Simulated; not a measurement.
# V_Ga in Ga2O3 (R-3c), charge −2

Aim: the structure, spin and electronic states of V_Ga in Ga2O3 (R-3c) with charge −2. The model is a cell of 80 host atoms with 1 Ga taken out.

Main program and level: unnamed code; plane-wave PAW DFT, PBEsol; relaxation and single points of a defect supercell at fixed charge in a uniform background.

## 1. Set-up

The cell holds 79 atoms: 31 Ga and 48 O. Its edges and angles: a = 10.665 Å, b = 10.665 Å, c = 10.665 Å, α = 55.9°, β = 55.9°, γ = 55.9°. It derives from Ga2O3 (space group R-3c). Nearest the centre at fractional (0.572, 0.572, 0.572): O57 at 1.93 Å, O35 at 1.93 Å, O66 at 1.93 Å, O68 at 2.08 Å, O39 at 2.08 Å, O60 at 2.08 Å, Ga73 at 2.84 Å, Ga11 at 2.95 Å. The cell carries charge −2.

As a file:

```xyz
79
Lattice="5.0010 2.8873 8.9658 -5.0010 2.8873 8.9658 0.0000 -5.7747 8.9658" Properties=species:S:1:pos:R:3 pbc="T T T"
Ga    0.0000    0.0000   11.5084
Ga    0.0000    0.0000    8.6647
Ga    0.0000    0.0000    1.9403
Ga    0.0000    0.0000    4.7840
O     0.7571    1.5760    5.6036
O     0.9863   -1.4437    5.6036
O    -1.7434   -0.1323    5.6036
O    -0.7571   -1.5760    7.8451
O     1.7434    0.1323    7.8451
O    -0.9863    1.4437    7.8451
Ga    0.0000   -2.8873   15.9913
Ga    0.0000   -2.8873   13.1476
Ga    0.0000   -2.8873    6.4232
Ga    0.0000   -2.8873    9.2670
O     0.7571   -1.3114   10.0866
O     0.9863   -4.3310   10.0866
O    -1.7434   -3.0197   10.0866
O    -0.7571   -4.4633   12.3280
O     1.7434   -2.7550   12.3280
O    -0.9863   -1.4437   12.3280
Ga   -2.5005    1.4437   15.9913
Ga   -2.5005    1.4437   13.1476
Ga   -2.5005    1.4437    6.4232
Ga   -2.5005    1.4437    9.2670
O    -1.7434    3.0197   10.0866
O    -1.5142    0.0000   10.0866
O    -4.2439    1.3114   10.0866
O    -3.2576   -0.1323   12.3280
O    -0.7571    1.5760   12.3280
O    -3.4868    2.8873   12.3280
Ga   -2.5005   -1.4437   20.4742
Ga   -2.5005   -1.4437   17.6305
Ga   -2.5005   -1.4437   10.9061
Ga   -2.5005   -1.4437   13.7499
O    -1.7434    0.1323   14.5695
O    -1.5142   -2.8873   14.5695
O    -4.2439   -1.5760   14.5695
O    -3.2576   -3.0197   16.8109
O    -0.7571   -1.3114   16.8109
O    -3.4868    0.0000   16.8109
Ga    2.5005    1.4437   15.9913
Ga    2.5005    1.4437   13.1476
Ga    2.5005    1.4437    6.4232
Ga    2.5005    1.4437    9.2670
O     3.2576    3.0197   10.0866
O     3.4868    0.0000   10.0866
O     0.7571    1.3114   10.0866
O     1.7434   -0.1323   12.3280
O     4.2439    1.5760   12.3280
O     1.5142    2.8873   12.3280
Ga    2.5005   -1.4437   20.4742
Ga    2.5005   -1.4437   17.6305
Ga    2.5005   -1.4437   10.9061
Ga    2.5005   -1.4437   13.7499
O     3.2576    0.1323   14.5695
O     3.4868   -2.8873   14.5695
O     0.7571   -1.5760   14.5695
O     1.7434   -3.0197   16.8109
O     4.2439   -1.3114   16.8109
O     1.5142    0.0000   16.8109
Ga    0.0000    2.8873   20.4742
Ga    0.0000    2.8873   17.6305
Ga    0.0000    2.8873   10.9061
Ga    0.0000    2.8873   13.7499
O     0.7571    4.4633   14.5695
O     0.9863    1.4437   14.5695
O    -1.7434    2.7550   14.5695
O    -0.7571    1.3114   16.8109
O     1.7434    3.0197   16.8109
O    -0.9863    4.3310   16.8109
Ga    0.0000    0.0000   24.9572
Ga    0.0000    0.0000   22.1134
Ga    0.0000    0.0000   18.2328
O     0.7571    1.5760   19.0524
O     0.9863   -1.4437   19.0524
O    -1.7434   -0.1323   19.0524
O    -0.7571   -1.5760   21.2938
O     1.7434    0.1323   21.2938
O    -0.9863    1.4437   21.2938
```

Known beforehand: the electronic dielectric constant, (4.48, 4.48, 4.34), and the static one, (13.08, 13.08, 18.82), from a response run on this crystal (DFPT, PBEsol) at that run's own cell.

The cell's shortest repeat is 10.0 Å.

The total moment is held at 1 μB.

## 2. Relaxing the atoms, PBEsol

Each atom starts 0.05 Å or so off its site in a random direction: a symmetric start keeps its symmetry, and would miss off-centre moves and Jahn–Teller distortions. Forces are taken at one point at (¼, ¼, ¼). The cell holds 2 electrons more than the neutral one, with a uniform background that keeps it neutral on the whole. The electron count is odd, so at least one spin is unpaired; this run locks the moment at 1 μB.

Input file qm2_M1.relax/input.yaml:

```yaml
crystal:
  lattice:
    - [2.50051634, 1.4436738, 4.48291352]
    - [-2.50051634, 1.4436738, 4.48291352]
    - [0.0, -2.88734754, 4.48291354]
  atoms:
    - { symbol: Ga, position: [0.85572467, 0.85572467, 0.85572467] }
    - { symbol: Ga, position: [0.64427533, 0.64427533, 0.64427533] }
    - { symbol: Ga, position: [0.14427533, 0.14427533, 0.14427533] }
    - { symbol: Ga, position: [0.35572467, 0.35572467, 0.35572467] }
    - { symbol: O, position: [0.75, 0.4472156, 0.0527844] }
    - { symbol: O, position: [0.4472156, 0.0527844, 0.75] }
    - { symbol: O, position: [0.0527844, 0.75, 0.4472156] }
    - { symbol: O, position: [0.25, 0.5527844, 0.9472156] }
    - { symbol: O, position: [0.9472156, 0.25, 0.5527844] }
    - { symbol: O, position: [0.5527844, 0.9472156, 0.25] }
  supercell: [2, 2, 2]
  defects: [{ vacancy: 72 }]
total_charge: -2
basis:
  ecutwfc: 420
  xc_grid: 2
hamiltonian:
  xc: pbesol
  pseudopotentials: { kind: paw, paw: { folder: soft_1 }, xc_functional: pbe }
kpoints:
  mp_grid: { grid: [1, 1, 1], shift: [0.25, 0.25, 0.25] }
magnetization:
  spin_polarized: true
  initial_magnetization: 1
  spin_locking: { lock_magnetization: hard }
scf:
  occupations: { method: fixed }
  max_iter: 60
output:
  forces: true
  charged_corrections:
    epsilon: [4.48, 4.48, 4.34]
    static_epsilon: [13.08, 13.08, 18.82]
relax:
  f_tol: 0.02
  max_steps: 80
  random_displacement: { amplitude: 0.05, seed: 4984 }
checkpoint:
  write: "../qm2_M1.relax.run"
  compress: false
  write_wavefunctions: true
  write_every: 100000
```

Command:

```
> dft run input.yaml --threads 8 --pin off --max-ram 15073MiB --backend cpu --events-out ev --progress --plain --runs-dir out
```

Numbers of over 12 decimals in the logs are rounded to 6 here.

Log:

```text
[... repeated set-up lines and file paths are left out, and long positions are rounded to six places ...]
Engine: dft, aarch64-unknown-linux-gnu
Pseudopotentials: kind: paw
Pseudopotential: Ga, paw, valence charge 13, recommended cutoff 420 eV (normal), soft_1/Ga.paw
Pseudopotential: O, paw, valence charge 6, recommended cutoff 420 eV (normal), soft_1/O.paw
Functional definition: PBEsol
  exchange = pbesol_x
  correlation = pbesol_c
Crystal: 79 atoms, lattice volume = 776.784 Å³
Basis set: ecut = 420 eV, 15215 PW (Γ), exchange–correlation on 144×144×144 points (8 copies of the dense FFT grid, shifted against one another)
Bands: 426, of which v1, the nominal top of the filled ones, is band 347 counted from 1 (346 counted from 0)
Symmetry: 1 space group operations
k-points: 1
Non-local potential: Ga, projectors of the file, l = 0: 2, l = 1: 2, l = 2: 3, l = 3: 1
Non-local potential: O, projectors of the file, l = 0: 2, l = 1: 2, l = 2: 1
PAW form: soft (Blöchl's): semilocal exchange-correlation on the pseudo side does not see the compensation charge
PAW frozen core: Ga, regenerated for the run's functional, and the local potential with it (the file was generated under x = pbe(κ = 0.804, μ = 0.219515), c = pbe(β = 0.066725))
PAW frozen core: O, regenerated for the run's functional, and the local potential with it (the file was generated under x = pbe(κ = 0.804, μ = 0.219515), c = pbe(β = 0.066725))
PAW one-centre angular grid: Ga, 590 points (default); XC on 64 Gauss nodes
PAW one-centre angular grid: O, 110 points (default); XC on 64 Gauss nodes
Initial density: superposition of atomic densities (chi_scale 0.1, normalization cell, long waves kept (reshape's long-wave potential 0.44 eV rms))
Starting moments: Σ|m| = 1 μB on 79 of 79 sites
Initial wavefunctions: pseudopotential atomic-orbital guess
Functional: x = pbesol(κ = 0.804, μ = 0.123457), c = pbesol(β = 0.046)
SCF iter   1: F=—  HF=-142971.096697 eV  |F-HF|=—  |Δ(HF+E_count)|=         —  Δρ=5.73e-2 (↑5.36e-2 ↓5.73e-2)  dr2=3.99e1  dr2_m=4.34e-1  M=1.000 μB ∫|m|=1.063 μB  β_m=0.30  ethr=3.10e-3  ⟨swp⟩=4.0  Hψ=2288  notcnv=0  defer=150
preconditioner: auto → Resta (q_TF=auto, 2.677 Å⁻¹)  ε∞=4.5  [insulator: Δε(μ)=0.047 eV  Ē_g=18.681 eV  n_scr=264 (ndim 8)  ℏωp=35.1 eV  f_vac=0.002  ε∞_Penn≈4.5]
spin=Collinear: Resta preconditioning applied to the charge; magnetization (m = ρ↑ − ρ↓) channel mixes plain (no charge-response kernel on spin).
SCF iter   2: F=—  HF=-142965.474298 eV  |F-HF|=—  |Δ(HF+E_count)|=    5.62e0  Δρ=4.09e-2 (↑3.66e-2 ↓4.09e-2)  dr2=2.06e1  dr2_m=4.40e-1  M=1.000 μB ∫|m|=1.079 μB  β_m=0.56  ethr=3.10e-3  ⟨swp⟩=3.0  Hψ=1531  notcnv=0  defer=155
SCF iter   3: F=—  HF=-142963.215718 eV  |F-HF|=—  |Δ(HF+E_count)|=    2.26e0  Δρ=3.44e-2 (↑1.88e-2 ↓3.44e-2)  dr2=1.89e1  dr2_m=8.07e-1  M=1.000 μB ∫|m|=1.140 μB  β_m=0.52  ethr=2.97e-3  ⟨swp⟩=3.5  Hψ=1369  notcnv=0  defer=155
SCF iter   4: F=—  HF=-142960.200260 eV  |F-HF|=—  |Δ(HF+E_count)|=    3.02e0  Δρ=2.38e-2 (↑4.85e-3 ↓2.38e-2)  dr2=7.03e0  dr2_m=8.22e-1  M=1.000 μB ∫|m|=1.169 μB  β_m=0.48  ethr=2.72e-3  ⟨swp⟩=2.5  Hψ=1544  notcnv=0  defer=153
SCF iter   5: F=—  HF=-142959.836321 eV  |F-HF|=—  |Δ(HF+E_count)|=   3.64e-1  Δρ=1.98e-2 (↑3.78e-3 ↓1.98e-2)  dr2=4.56e0  dr2_m=6.08e-1  M=1.000 μB ∫|m|=1.160 μB  β_m=0.45  ethr=1.01e-3  ⟨swp⟩=2.5  Hψ=1423  notcnv=0  defer=155
SCF iter   6: F=—  HF=-142959.537847 eV  |F-HF|=—  |Δ(HF+E_count)|=   2.98e-1  Δρ=7.69e-3 (↑2.26e-3 ↓7.69e-3)  dr2=6.43e-1  dr2_m=1.16e-1  M=1.000 μB ∫|m|=1.123 μB  β_m=0.72  ethr=6.57e-4  ⟨swp⟩=2.0  Hψ=1310  notcnv=0  defer=155
SCF iter   7: F=—  HF=-142959.707842 eV  |F-HF|=—  |Δ(HF+E_count)|=   1.70e-1  Δρ=1.31e-2 (↑3.41e-3 ↓1.31e-2)  dr2=2.19e0  dr2_m=2.20e-1  M=1.000 μB ∫|m|=1.160 μB  β_m=0.52  ethr=9.28e-5  ⟨swp⟩=3.0  Hψ=1541  notcnv=0  defer=155  recentre
SCF iter   8: F=—  HF=-142959.588688 eV  |F-HF|=—  |Δ(HF+E_count)|=   1.19e-1  Δρ=1.02e-2 (↑9.09e-4 ↓1.02e-2)  dr2=1.12e0  dr2_m=1.80e-1  M=1.000 μB ∫|m|=1.150 μB  β_m=0.53  ethr=9.28e-5  ⟨swp⟩=2.0  Hψ=1314  notcnv=0  defer=155
SCF iter   9: F=—  HF=-142959.661902 eV  |F-HF|=—  |Δ(HF+E_count)|=   7.32e-2  Δρ=1.46e-2 (↑7.36e-4 ↓1.46e-2)  dr2=2.25e0  dr2_m=3.63e-1  M=1.000 μB ∫|m|=1.171 μB  β_m=0.46  ethr=9.28e-5  ⟨swp⟩=3.0  Hψ=1129  notcnv=0  defer=155
SCF iter  10: F=—  HF=-142959.597183 eV  |F-HF|=—  |Δ(HF+E_count)|=   6.47e-2  Δρ=1.07e-2 (↑4.45e-4 ↓1.07e-2)  dr2=1.19e0  dr2_m=1.99e-1  M=1.000 μB ∫|m|=1.154 μB  β_m=0.73  ethr=9.28e-5  ⟨swp⟩=2.0  Hψ=823  notcnv=0  defer=152
SCF iter  11: F=—  HF=-142959.568867 eV  |F-HF|=—  |Δ(HF+E_count)|=   2.83e-2  Δρ=3.47e-3 (↑6.09e-4 ↓3.47e-3)  dr2=1.41e-1  dr2_m=1.84e-2  M=1.000 μB ∫|m|=1.128 μB  β_m=0.55  ethr=9.28e-5  ⟨swp⟩=2.0  Hψ=731  notcnv=0  defer=153
SCF iter  12: F=—  HF=-142959.563419 eV  |F-HF|=—  |Δ(HF+E_count)|=   5.45e-3  Δρ=1.99e-3 (↑1.84e-4 ↓1.99e-3)  dr2=3.97e-2  dr2_m=6.96e-3  M=1.000 μB ∫|m|=1.126 μB  β_m=0.49  ethr=2.03e-5  ⟨swp⟩=2.0  Hψ=1312  notcnv=0  defer=155
SCF iter  13: F=—  HF=-142959.563647 eV  |F-HF|=—  |Δ(HF+E_count)|=   2.28e-4  Δρ=2.91e-3 (↑1.22e-4 ↓2.91e-3)  dr2=8.79e-2  dr2_m=1.48e-2  M=1.000 μB ∫|m|=1.128 μB  β_m=0.36  ethr=5.73e-6  ⟨swp⟩=2.0  Hψ=1018  notcnv=0  defer=151
SCF iter  14: F=—  HF=-142959.563108 eV  |F-HF|=—  |Δ(HF+E_count)|=   5.38e-4  Δρ=2.35e-3 (↑9.03e-5 ↓2.35e-3)  dr2=5.77e-2  dr2_m=9.73e-3  M=1.000 μB ∫|m|=1.126 μB  β_m=0.28  ethr=5.73e-6  ⟨swp⟩=2.0  Hψ=718  notcnv=0  defer=149
SCF iter  15: F=—  HF=-142959.562629 eV  |F-HF|=—  |Δ(HF+E_count)|=   4.79e-4  Δρ=1.71e-3 (↑5.42e-5 ↓1.71e-3)  dr2=3.02e-2  dr2_m=5.19e-3  M=1.000 μB ∫|m|=1.126 μB  β_m=0.56  ethr=5.73e-6  ⟨swp⟩=1.0  Hψ=703  notcnv=0  defer=149
SCF iter  16: F=—  HF=-142959.562359 eV  |F-HF|=—  |Δ(HF+E_count)|=   2.70e-4  Δρ=6.38e-4 (↑3.22e-5 ↓6.38e-4)  dr2=4.09e-3  dr2_m=7.23e-4  M=1.000 μB ∫|m|=1.125 μB  β_m=0.78  ethr=4.36e-6  ⟨swp⟩=1.0  Hψ=703  notcnv=0  defer=149
SCF iter  17: F=—  HF=-142959.561528 eV  |F-HF|=—  |Δ(HF+E_count)|=   8.32e-4  Δρ=6.47e-4 (↑4.66e-5 ↓6.47e-4)  dr2=4.49e-3  dr2_m=7.13e-4  M=1.000 μB ∫|m|=1.126 μB  β_m=0.52  ethr=5.90e-7  ⟨swp⟩=1.5  Hψ=854  notcnv=0  defer=149
SCF iter  18: F=—  HF=-142959.561467 eV  |F-HF|=—  |Δ(HF+E_count)|=   6.04e-5  Δρ=3.59e-4 (↑1.70e-5 ↓3.59e-4)  dr2=1.35e-3  dr2_m=2.26e-4  M=1.000 μB ∫|m|=1.125 μB  β_m=0.53  ethr=5.90e-7  ⟨swp⟩=1.0  Hψ=703  notcnv=0  defer=149
SCF iter  19: F=—  HF=-142959.561449 eV  |F-HF|=—  |Δ(HF+E_count)|=   1.80e-5  Δρ=8.58e-5 (↑8.89e-6 ↓8.58e-5)  dr2=8.15e-5  dr2_m=1.20e-5  M=1.000 μB ∫|m|=1.125 μB  β_m=0.46  ethr=1.95e-7  ⟨swp⟩=1.0  Hψ=703  notcnv=0  defer=149
SCF iter  20: F=—  HF=-142959.561449 eV  |F-HF|=—  |Δ(HF+E_count)|=   7.75e-7  Δρ=4.35e-5 (↑2.47e-6 ↓4.35e-5)  dr2=2.02e-5  dr2_m=3.23e-6  M=1.000 μB ∫|m|=1.125 μB  β_m=0.57  ethr=1.18e-8  ⟨swp⟩=1.0  Hψ=703  notcnv=0  defer=149
SCF iter  21: F=—  HF=-142959.561449 eV  |F-HF|=—  |Δ(HF+E_count)|=   1.42e-7  Δρ=1.45e-5 (↑3.36e-6 ↓1.45e-5)  dr2=2.56e-6  dr2_m=3.26e-7  M=1.000 μB ∫|m|=1.125 μB  β_m=0.44  ethr=1.44e-9  ⟨swp⟩=3.0  Hψ=1485  notcnv=0
SCF iter  22: F=—  HF=-142959.561448 eV  |F-HF|=—  |Δ(HF+E_count)|=   7.91e-8  Δρ=7.98e-6 (↑1.09e-6 ↓7.98e-6)  dr2=6.81e-7  dr2_m=1.09e-7  M=1.000 μB ∫|m|=1.125 μB  β_m=0.44  ethr=3.69e-10  ⟨swp⟩=2.0  Hψ=1469  notcnv=0
SCF iter  23: F=-142959.561448 eV  HF=-142959.561448 eV  |F-HF|=7.16e-8  |Δ(HF+E_count)|=   1.63e-9  Δρ=3.07e-6 (↑3.76e-7 ↓3.07e-6)  dr2=9.24e-8  dr2_m=1.71e-8  M=1.000 μB ∫|m|=1.125 μB  ethr=9.83e-11  ⟨swp⟩=2.0  Hψ=1526  notcnv=0
SCF 1 converged in 23 iterations: F = -142959.561448 eV  dr2 = 9.24e-8
  greatest PAW one-centre occupation: 0.998 electrons in one spin orbital (limit 2), on the Ga atom at site 60 (counted from 0), in its partial waves of l = 2
relax step   1: F+E_penalty+E_count = -142959.56144838 eV  Δ(F+E_penalty+E_count) = +0.000e0 eV  max|allowed force component| = 3.650e0 eV/Å  Δτ_max = 0.0000 Å  (23 SCF iters, dr2 threshold 1.00e-5 eV, accepted)
[... the SCF cycles and remarks between the steps are left out from here to the last step ...]
relax step   2: F+E_penalty+E_count = -142962.29915938 eV  Δ(F+E_penalty+E_count) = -2.738e0 eV  max|allowed force component| = 2.090e0 eV/Å  Δτ_max = 0.1527 Å  (17 SCF iters, dr2 threshold 1.00e-4 eV, accepted)
relax step   3: F+E_penalty+E_count = -142963.37141112 eV  Δ(F+E_penalty+E_count) = -1.072e0 eV  max|allowed force component| = 1.863e-1 eV/Å  Δτ_max = 0.1529 Å  (17 SCF iters, dr2 threshold 1.00e-4 eV, accepted)
relax step   4: F+E_penalty+E_count = -142963.38949799 eV  Δ(F+E_penalty+E_count) = -1.809e-2 eV  max|allowed force component| = 1.106e-1 eV/Å  Δτ_max = 0.0436 Å  (16 SCF iters, dr2 threshold 2.17e-6 eV, accepted)
relax step   5: F+E_penalty+E_count = -142963.39499066 eV  Δ(F+E_penalty+E_count) = -5.493e-3 eV  max|allowed force component| = 1.388e-2 eV/Å  Δτ_max = 0.0182 Å  (15 SCF iters, dr2 threshold 7.65e-7 eV, accepted)
iter 1 solved again at ethr=3.55e-12 eV; its pass at ethr=3.10e-3 eV (dr2=2.46e-8 eV) is discarded
SCF iter   1: F=—  HF=-142963.394991 eV  |F-HF|=—  |Δ(HF+E_count)|=         —  Δρ=1.49e-6 (↑2.20e-7 ↓1.49e-6)  dr2=2.54e-8  dr2_m=3.86e-9  M=1.000 μB ∫|m|=1.118 μB  β_m=0.30  ethr=3.55e-12  ⟨swp⟩=3.0  Hψ=2881  notcnv=0  defer=148
SCF iter   2: F=—  HF=-142963.394991 eV  |F-HF|=—  |Δ(HF+E_count)|=   1.67e-8  Δρ=1.16e-5 (↑3.31e-7 ↓1.16e-5)  dr2=1.48e-6  dr2_m=2.31e-7  M=1.000 μB ∫|m|=1.118 μB  β_m=0.17  ethr=3.55e-12  ⟨swp⟩=2.5  Hψ=1549  notcnv=0  recentre
SCF iter   3: F=-142963.394991 eV  HF=-142963.394991 eV  |F-HF|=8.73e-11  |Δ(HF+E_count)|=   1.68e-8  Δρ=3.18e-7 (↑1.60e-7 ↓3.18e-7)  dr2=1.62e-9  dr2_m=1.78e-10  M=1.000 μB ∫|m|=1.118 μB  ethr=3.55e-12  ⟨swp⟩=1.0  Hψ=2170  notcnv=0
SCF 6 converged in 3 iterations: F = -142963.394991 eV  dr2 = 1.62e-9
relax step   6: F+E_penalty+E_count = -142963.39499068 eV  Δ(F+E_penalty+E_count) = -1.962e-8 eV  max|allowed force component| = 1.388e-2 eV/Å  Δτ_max = 0.0000 Å  (3 SCF iters, accepted)
NSCF: frozen V_eff on 1 k-points
the band table was solved once a step of the walk had ended and its energy, with any forces and stress, was formed, with the checks that follow a solve (3240 applications of the Hamiltonian). They found nothing against the state; [...]
SCF converged after 3 iterations
Magnetization: 1.0000 μB (347.0000 up, 346.0000 down)
Absolute magnetization: 1.1170 μB (∫|ρ↑−ρ↓|, with the PAW one-centre terms)
Spin contamination: 0.0016 ħ² per cell (⟨S²⟩ above its minimum at these occupations)
Per-site moments (μB) at R_I (Å): [(-5.9258643839256e-5, 0.794584), (1.3220176205850231e-5, 0.795258), (2.6229483865072855e-5, 0.794574), [... 76 left out ...]
Free energy (F): -142963.394991 eV
Harris-Foulkes:  -142963.394991 eV  (|F-HF|=8.73e-11)
Internal energy: -142963.394991 eV  (E = F + TS)
E sigma→0 (E₀):  -142963.394991 eV
Fermi energy:    9.000473 (↑ 8.779253, ↓ 9.000473) eV
--- Per-component energies (eV) ---
  E_band       = -275.936819
  E_kinetic    = 11618.061575
  E_local      = -51996.199326  (includes V_loc(G=0)·N_el)
  E_nonlocal   = -119.199581
  E_hartree    = 30778.921103
  E_xc         = -5323.749254
  E_vxc        = -6082.545122  (∫ρ·V_xc dr)
  E_paw        = -68372.266116  (= ΣΔE_a)
  E_vpaw       = -15253.927484  (= ΣTr[D̂ρ^β])
  E_aug_tail   = 0.031651  (compensation charges beyond the density's cutoff)
  E_ewald      = -59577.441215
  E_core_change = 28.446172  (= ΣΔE_core)
  E_smearing   = -0.000000  (= −TS)
  E_closure    = 0.000000  (closes the sum)
  E_deformation_potential = -36.296535  (in the stress; not in F)
  Σ components = -142963.394991   (vs F -142963.394991, Δ=0.00e0)
--- Forces (eV/Å), atoms counted from 1 ---
  atom   1  Ga    -0.00099048     0.00083107    -0.00833378
  atom   2  Ga    -0.00090741     0.00025261     0.00693461
  [... 8 atoms left out ...]
  atom  11  Ga    -0.00452955     0.00478228     0.00987423
  [... 9 atoms left out ...]
  atom  21  Ga     0.00627078    -0.00177822     0.00564889
  [... 13 atoms left out ...]
  atom  35  O      0.00374597     0.00164818     0.00021900
  [... 3 atoms left out ...]
  atom  39  O     -0.00148285    -0.00118832    -0.00154027
  [... 1 atom left out ...]
  atom  41  Ga     0.00079065    -0.00664637     0.00790958
  [... 15 atoms left out ...]
  atom  57  O     -0.00428042     0.00463457     0.00109985
  [... 2 atoms left out ...]
  atom  60  O      0.00288856    -0.00111658    -0.00009057
  [... 5 atoms left out ...]
  atom  66  O      0.00130488    -0.00596803     0.00092528
  [... 1 atom left out ...]
  atom  68  O      0.00075742     0.00314029    -0.00020828
  [... 4 atoms left out ...]
  atom  73  Ga    -0.00046526    -0.00212098    -0.00647872
  [... 6 atoms left out ...]
  max |Σ_I F_I| component: 1.95e-5 eV/Å
--- Charged-cell corrections in eV (Makov–Payne, q = -2.000 e, ε = [13.080, 13.080, 18.820]) ---
  F (periodic)     = -142963.394991  (uncorrected; the corrections below are reported, never added to it)
  E_corr1          = +0.612198  (monopole, q²α_M/2ε̄L, of the cell on which ε is isotropic)
  F Makov-Payne    = -142962.782793  (F + E_corr1; no measured alignment; for a localised charge, not one spread in a band: unchecked)
  no potential alignment in this run, which stands beside a crystal: run the host's input off dft write-host-input, and read the two finished runs by dft place-levels (neither reads a slab, a wire or a sheet, whose cell leaves a vacuum)
--- Band table (eV) ---
  k-point 0 ↑: bands = ["-10.2616", "-9.7894", "-9.4892", "-9.4562", [... 418 left out ...] "20.3410", "20.4475", "20.4618", "20.5381"]
  k-point 0 ↓: bands = ["-10.2468", "-9.7731", "-9.4787", "-9.4483", [... 418 left out ...] "20.3501", "20.4575", "20.4669", "20.5471"]
--- Relaxed structure (6 steps of the walk, 6 accepted, 0 SCFs on fresh bases) ---
  F+E_penalty+E_count = -142963.39499068 eV   max|allowed force component| = 1.388e-2 eV/Å
  atoms:
    - { symbol: Ga, position: [0.428387, 0.427320, 0.428454] }
    - { symbol: Ga, position: [0.320645, 0.319654, 0.320729] }
    [... 8 atoms left out ...]
    - { symbol: Ga, position: [0.435014, 0.436404, 0.909871] }
    [... 9 atoms left out ...]
    - { symbol: Ga, position: [0.437427, 0.908890, 0.435041] }
    [... 13 atoms left out ...]
    - { symbol: O, position: [0.362083, 0.736562, 0.519895] }
    [... 3 atoms left out ...]
    - { symbol: O, position: [0.467394, 0.632287, 0.787140] }
    [... 1 atom left out ...]
    - { symbol: Ga, position: [0.909749, 0.434044, 0.437495] }
    [... 15 atoms left out ...]
    - { symbol: O, position: [0.519752, 0.361093, 0.737657] }
    [... 2 atoms left out ...]
    - { symbol: O, position: [0.787005, 0.466379, 0.633396] }
    [... 5 atoms left out ...]
    - { symbol: O, position: [0.737550, 0.518756, 0.362215] }
    [... 1 atom left out ...]
    - { symbol: O, position: [0.633280, 0.786051, 0.467469] }
    [... 4 atoms left out ...]
    - { symbol: Ga, position: [0.670313, 0.669300, 0.670370] }
    [... 6 atoms left out ...]
```

Run time: 3.8 min. Hardware: 8 threads of Arm Neoverse V1, shared host; peak memory 4 GiB.

Relaxation path:

```csv
step,energy less that of the first step (eV),largest force component (eV/Å)
1,0.0000,3.6501
2,-2.7377,2.0901
3,-3.8100,0.1863
4,-3.8281,0.1106
5,-3.8335,0.0139
6,-3.8335,0.0139
```

The atoms that moved most (Å, from the sites as typed, ahead of the random displacement, the mean shift of all atoms taken out):

```csv
atom,dx,dy,dz,length
Ga73,0.000,0.000,-0.210,0.210
Ga41,-0.127,-0.087,-0.019,0.155
Ga11,-0.012,0.153,-0.019,0.154
Ga21,0.138,-0.065,-0.019,0.153
O57,0.031,-0.137,-0.057,0.152
O35,-0.135,0.041,-0.057,0.152
O66,0.103,0.095,-0.057,0.151
O39,-0.073,-0.056,0.107,0.141
```

The largest force component ends at 0.0139 eV/Å, within the tolerance of 0.02 eV/Å. The energy fell by 3.83 eV, counted from the randomly displaced start.

Neighbours of the ideal centre at the end:

```csv
atom,distance (Å)
O35,2.075
O66,2.080
O57,2.085
O68,2.208
O39,2.212
O60,2.215
Ga73,2.632
Ga21,2.791
Ga41,2.798
Ga11,2.799
```

(Continued in part 2 of 2.)

[Logs are printed without paths, hosts, clocks, repeated set-up lines and the standing remarks that a program may print on its own settings, such as how far it seeks lower states.]

[Hosts, paths, dates, database ids (printed as entryN), source tags and the programs' standing remarks are cut or masked in the printed files.]

[A defect's name tells the site on which it was built; relaxed atoms can leave that site.]

[For some hosts the program warned that the k-mesh of the response run may be too coarse for force constants and the static dielectric constant; such warnings are not shown here.]
